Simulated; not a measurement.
# Angle-resolved view of the (110) face of fcc Al (8-atom slab), part 3 of 3

How far below the vacuum do the levels of the (110) face of fcc Al (8-atom slab) lie, and where along the normal do they sit?

Measurements to set the runs against:
- Work function, clean Al(110): 4.28 eV (quoted literature experimental value). Quoted in “Microstructure, Corrosion and Mechanical Properties of TiC Particles/Al-5Mg Composite Fillers for Tungsten Arc Welding of 5083 Aluminum Alloy”, 2019, pmc:6766326.

DFT, PBEsol, plane-wave PAW, default files, scalar-relativistic.

So far, work function, upper face (eV): step 3 (relaxing the atoms) 4.18; step 4 (bands by layer) 4.18.

### 5. Core holes

System of this step: Al. The cell holds 32 atoms: 32 Al. Its edges and angles: a = 8.099 Å, b = 5.727 Å, c = 26.022 Å, α = 90.0°, β = 90.0°, γ = 90.0°. It derives from Al. How the cell was made: stoichiometric; both faces alike. Regions: L1, 4 atoms (4 Al); L2, 4 atoms (4 Al); L3, 4 atoms (4 Al); mid, 8 atoms (8 Al); rest, 12 atoms (12 Al). Vacuum lies along c.

XPS shifts tell sites apart. Each chosen atom gets a core hole in a self-consistent pass of its own, in a cell repeated 2×2×1 to part the hole from its images.

The input, input.yaml:

```yaml
crystal:
  lattice:
    - [8.09922, 0.0, 0.0]
    - [0.0, 5.7270133844, 0.0]
    - [0.0, 0.0, 26.0222734226]
  atoms:
    - { symbol: Al_h, position: [0.5, 0.0, 0.690595128] }
    - { symbol: Al, position: [0.5, 0.5, 0.690595128] }
    - { symbol: Al, position: [1.0, 0.0, 0.690595128] }
    - { symbol: Al, position: [1.0, 0.5, 0.690595128] }
    - { symbol: Al_h, position: [0.25, 0.25, 0.63985087] }
    - { symbol: Al, position: [0.25, 0.75, 0.63985087] }
    - { symbol: Al, position: [0.75, 0.25, 0.63985087] }
    - { symbol: Al, position: [0.75, 0.75, 0.63985087] }
    - { symbol: Al_h, position: [0.5, 0.0, 0.5832447512] }
    - { symbol: Al, position: [0.5, 0.5, 0.5832447512] }
    - { symbol: Al, position: [1.0, 0.0, 0.5832447512] }
    - { symbol: Al, position: [1.0, 0.5, 0.5832447512] }
    - { symbol: Al_h, position: [0.25, 0.25, 0.527510151] }
    - { symbol: Al, position: [0.25, 0.75, 0.527510151] }
    - { symbol: Al, position: [0.75, 0.25, 0.527510151] }
    - { symbol: Al, position: [0.75, 0.75, 0.527510151] }
    - { symbol: Al, position: [0.5, 0.0, 0.472489849] }
    - { symbol: Al, position: [0.5, 0.5, 0.472489849] }
    - { symbol: Al, position: [1.0, 0.0, 0.472489849] }
    - { symbol: Al, position: [1.0, 0.5, 0.472489849] }
    - { symbol: Al, position: [0.25, 0.25, 0.4167552488] }
    - { symbol: Al, position: [0.25, 0.75, 0.4167552488] }
    - { symbol: Al, position: [0.75, 0.25, 0.4167552488] }
    - { symbol: Al, position: [0.75, 0.75, 0.4167552488] }
    - { symbol: Al, position: [0.5, 0.0, 0.36014913] }
    - { symbol: Al, position: [0.5, 0.5, 0.36014913] }
    - { symbol: Al, position: [1.0, 0.0, 0.36014913] }
    - { symbol: Al, position: [1.0, 0.5, 0.36014913] }
    - { symbol: Al, position: [0.25, 0.25, 0.309404872] }
    - { symbol: Al, position: [0.25, 0.75, 0.309404872] }
    - { symbol: Al, position: [0.75, 0.25, 0.309404872] }
    - { symbol: Al, position: [0.75, 0.75, 0.309404872] }
kpoints:
  mp_grid: { grid: [6, 8, 1] }
scf:
  occupations: { method: fermi_dirac, width: 0.05 }
  n_extra_bands: 8
hamiltonian:
  xc: pbesol
  pseudopotentials: { kind: paw }
output:
  forces: true
  write_potential: true
  volumetric_format: []
  core_levels:
    shells: { Al_h: "2p" }
    counted_from: fermi_level
    add_spin: always
```

Command:

```sh
dft run input.yaml --threads 8 --pin off --max-ram 23552MiB --backend cpu --events-out ev --progress --plain --runs-dir out
```

Numbers of over 12 decimals in the logs are rounded to 6 here.

The program printed:

```text
[...]
Crystal: 32 atoms, lattice volume = 1207.026 Å³
Basis set: ecut = 420 eV, 23655 PW (Γ), exchange–correlation on 120×80×360 points (8 copies of the dense FFT grid, shifted against one another)
Bands: 56, of which v1, the nominal top of the filled ones, is band 48 counted from 1 (47 counted from 0)
Symmetry: 1 space group operations
[...]
k-points: 26 of 48 (time reversal used)
[...]
SCF iter   1: F=—  HF=-16778.873243 eV  |F-HF|=—  |Δ(HF+E_count)|=         —  Δρ=1.22e-3  dr2=7.53e-2  ethr=1.77e-3  ⟨swp⟩=9.8  Hψ=9153  notcnv=0
[...]
SCF iter   6: F=-16778.877767 eV  HF=-16778.877767 eV  |F-HF|=3.06e-8  |Δ(HF+E_count)|=   2.85e-7  Δρ=1.50e-6  dr2=7.09e-8  ethr=1.04e-10  ⟨swp⟩=23.0  Hψ=16735  notcnv=0
SCF 1 converged in 6 iterations: F = -16778.877767 eV  dr2 = 7.09e-8
[...]
── core hole 1/4: 2p of Al_h 0 ──
── 2p of Al_h 0: 72.645 eV over the cell without the hole, in 10 iterations ──
── core hole 2/4: 2p of Al_h 4 ──
── 2p of Al_h 4: 72.746 eV over the cell without the hole, in 11 iterations ──
── core hole 3/4: 2p of Al_h 8 ──
── 2p of Al_h 8: 72.692 eV over the cell without the hole, in 10 iterations ──
── core hole 4/4: 2p of Al_h 12 ──
── 2p of Al_h 12: 72.714 eV over the cell without the hole, in 10 iterations ──
SCF converged after 6 iterations
Free energy (F): -16778.877767 eV
[...]
Internal energy: -16778.748362 eV  (E = F + TS)
E sigma→0 (E₀):  -16778.813064 eV
Entropy (-TS):   -0.129405 eV (-4.044 meV/atom)
Fermi energy:    1.131192 eV
[...]
--- Forces (eV/Å), atoms counted from 1 ---
  atom   1  Al_h     0.00000057    -0.00000078    -0.02761751
  atom   2  Al       0.00000012     0.00000076    -0.02761759
  atom   3  Al      -0.00000010     0.00000027    -0.02761901
  atom   4  Al       0.00000019    -0.00000037    -0.02761921
  atom   5  Al_h    -0.00000192     0.00000071    -0.04825523
  atom   6  Al      -0.00000070    -0.00000076    -0.04825483
  atom   7  Al       0.00000120    -0.00000015    -0.04825579
  atom   8  Al       0.00000037     0.00000010    -0.04825544
  atom   9  Al_h     0.00000100    -0.00000037    -0.12058127
  atom  10  Al       0.00000046     0.00000035    -0.12058125
  atom  11  Al      -0.00000037     0.00000088    -0.12057922
  atom  12  Al      -0.00000019    -0.00000089    -0.12057918
  atom  13  Al_h    -0.00000015     0.00000035     0.11818464
  atom  14  Al       0.00000055    -0.00000037     0.11818445
  atom  15  Al      -0.00000062    -0.00000005     0.11818562
  atom  16  Al      -0.00000096     0.00000006     0.11818531
  atom  17  Al       0.00000067    -0.00000014    -0.11819078
  atom  18  Al      -0.00000052     0.00000017    -0.11819077
  atom  19  Al       0.00000016     0.00000022    -0.11819175
  atom  20  Al       0.00000111    -0.00000022    -0.11819183
  atom  21  Al      -0.00000068     0.00000183     0.12058760
  atom  22  Al      -0.00000037    -0.00000180     0.12058754
  atom  23  Al      -0.00000008    -0.00000114     0.12058747
  atom  24  Al      -0.00000032     0.00000115     0.12058785
  atom  25  Al       0.00000142    -0.00000008     0.04825947
  atom  26  Al      -0.00000130     0.00000012     0.04825955
  atom  27  Al      -0.00000061     0.00000026     0.04826033
  atom  28  Al       0.00000208    -0.00000023     0.04826058
  atom  29  Al       0.00000008     0.00000161     0.02761257
  atom  30  Al       0.00000009    -0.00000159     0.02761264
  atom  31  Al      -0.00000053    -0.00000120     0.02761238
  atom  32  Al      -0.00000071     0.00000130     0.02761220
  max |Σ_I F_I| component: 4.53e-7 eV/Å
--- Band table (eV; the first three rows and the last of 26) ---
  k-point 0: bands = [... 44 lower, 0.2182, 0.2792, 0.2792, 0.5781, 0.8120, 0.8120, 1.5330, 1.8240, ... 4 higher]
  k-point 1: bands = [... 44 lower, 0.1213, 0.2825, 0.6448, 1.0919, 1.0931, 1.0931, 1.5065, 1.5960, ... 4 higher]
  k-point 2: bands = [... 44 lower, 0.4473, 0.4757, 0.7542, 0.8421, 0.8752, 1.1833, 1.1833, 1.4799, ... 4 higher]
  k-point 25: bands = [... 44 lower, 1.0038, 1.0038, 1.0038, 1.0038, 1.8428, 1.8428, 1.8428, 1.8428, ... 4 higher]
--- Core levels from the Fermi level (as output.core_levels.counted_from types it; a hole's nearest image at 5.7 Å) ---
  the holes have spin, as output.core_levels.add_spin types it
  atom         alike  shell      binding/eV   shift/eV difference/eV images/eV   SCF
  Al_h 0           1     2p          72.645     +0.000        72.645         –    10
  Al_h 4           1     2p          72.746     +0.101        72.746         –    11
  Al_h 8           1     2p          72.692     +0.046        72.692         –    10
  Al_h 12          1     2p          72.714     +0.068        72.714         –    10
  the dataset of Al_h with a 2p hole: scattering error 0.001 eV (0.004 eV in the local channel); free atom: scalar-relativistic, large and small components
  the two lines of Al_h's 2p: 2p1/2 +0.276 eV and 2p3/2 -0.138 eV off its levels, 1 : 2 in strength
```

The job ended after 5.5 min (8 threads of Arm Neoverse V1, shared host; peak memory 4.6 GiB).

This step gave:

```yaml
free_energy: -16778.8778 eV
energy_at_zero_smearing: -16778.8131 eV
smearing_term_ts: 0.1294 eV
fermi_energy: 1.131 eV
symmetry_operations: 1
work_function_upper_face: 4.192 eV
work_function_lower_face: 4.192 eV
```

Each level is the free energy with the hole less that without it. The electron goes to the Fermi level, so the difference is a binding energy from E_F. The hole's nearest image is 5.7 Å away.

| atom | region | shell | level (eV) | shift (eV) | j lines (eV) | doubts |
| --- | --- | --- | --- | --- | --- | --- |
| Al1 | layer 1 | 2p | 72.65 | -0.07 | 72.92 / 72.51 | - |
| Al5 | layer 2 | 2p | 72.75 | +0.03 | 73.02 / 72.61 | - |
| Al9 | layer 3 | 2p | 72.69 | -0.02 | 72.97 / 72.55 | - |
| Al13 | middle | 2p | 72.71 | +0.00 | 72.99 / 72.58 | - |

Levels of p, d and f shells are means over their two j lines, weighted by degeneracy; the splitting comes from the atom's own solve. Shifts count from the last listed atom of each element.

The Al 2p lines of the listed atoms alone (other atoms of the cell aren't counted), as Gaussians 0.3 eV wide, no depth weighting. Intensity against Al 2p level; read off at these points:

```csv
Al 2p level (eV),intensity (%)
71.80,0
72.00,0.0130
72.20,2.46
72.40,47.7
72.57,99.8
72.60,96.4
72.80,40.4
72.96,50.5
73.00,49.4
73.20,11.9
73.40,0.292
73.60,6.7e-4
```

### 6. Outcome

```json
{
  "work function": "4.18 eV",
  "Al core shifts among the listed atoms, from the last listed one": "-0.07 to +0.03 eV"
}
```

The Fermi level of the (110) face of fcc Al (8-atom slab) lies 4.18 eV below the vacuum. No level with weight over 0.3 between −3.0 and 2.5 eV at the labelled points has over 36 % of its weight in the top region and under 6 % in the middle, the test used here for a surface state; levels near these limits can still be surface states of a thicker slab. Core shifts: Al -0.07 to +0.03 eV. At 21.2 eV the valence spectrum has its highest listed peaks within 10.8 eV at 0.2 eV (Al 3s), 0.7 eV (Al 3s), 2.1 eV (Al 3s), 3.0 eV (Al 3s) and 4.3 eV (Al 3s). At 1486.7 eV the valence spectrum has its highest listed peaks within 12.2 eV at 0.7 eV (Al 3s), 2.1 eV (Al 3s), 3.0 eV (Al 3s), 4.3 eV (Al 3s) and 6.5 eV (Al 3s). The shell named is the one with most of the intensity, cross sections included, not always the one with most states there. In the main run, from 1486.7 eV towards hard X-rays the Al 3s share grows by 10 points, as its cross section falls more slowly with photon energy than those of the shells it gains on. Against experiment, the work function is 4.18 eV here and 4.28 eV measured (quoted in “Microstructure, Corrosion and Mechanical Properties of TiC Particles/Al-5Mg Composite Fillers for Tungsten Arc Welding of 5083 Aluminum Alloy”, 2019, pmc:6766326), 0.10 eV lower in the calculation. Small or evenly spaced maxima in the DOS and spectra can be ripples of the k-mesh or the slab's few quantum-well levels. The slab's own atoms span 9.9 Å, so bulk bands appear as a few quantum-well levels, and states of the two faces can mix.

[Logs are printed without paths, hosts, clocks, repeated set-up lines and the standing remarks that a program may print on its own settings, such as how far it seeks lower states.]

[Hosts, paths, dates, database ids (printed as entryN), source tags and the programs' standing remarks are cut or masked in the printed files.]

[Maps of the electrostatic potential energy from the program leave out the sawtooth potential of an applied field or a dipole correction, so their vacuum need not be flat; work functions include it.]
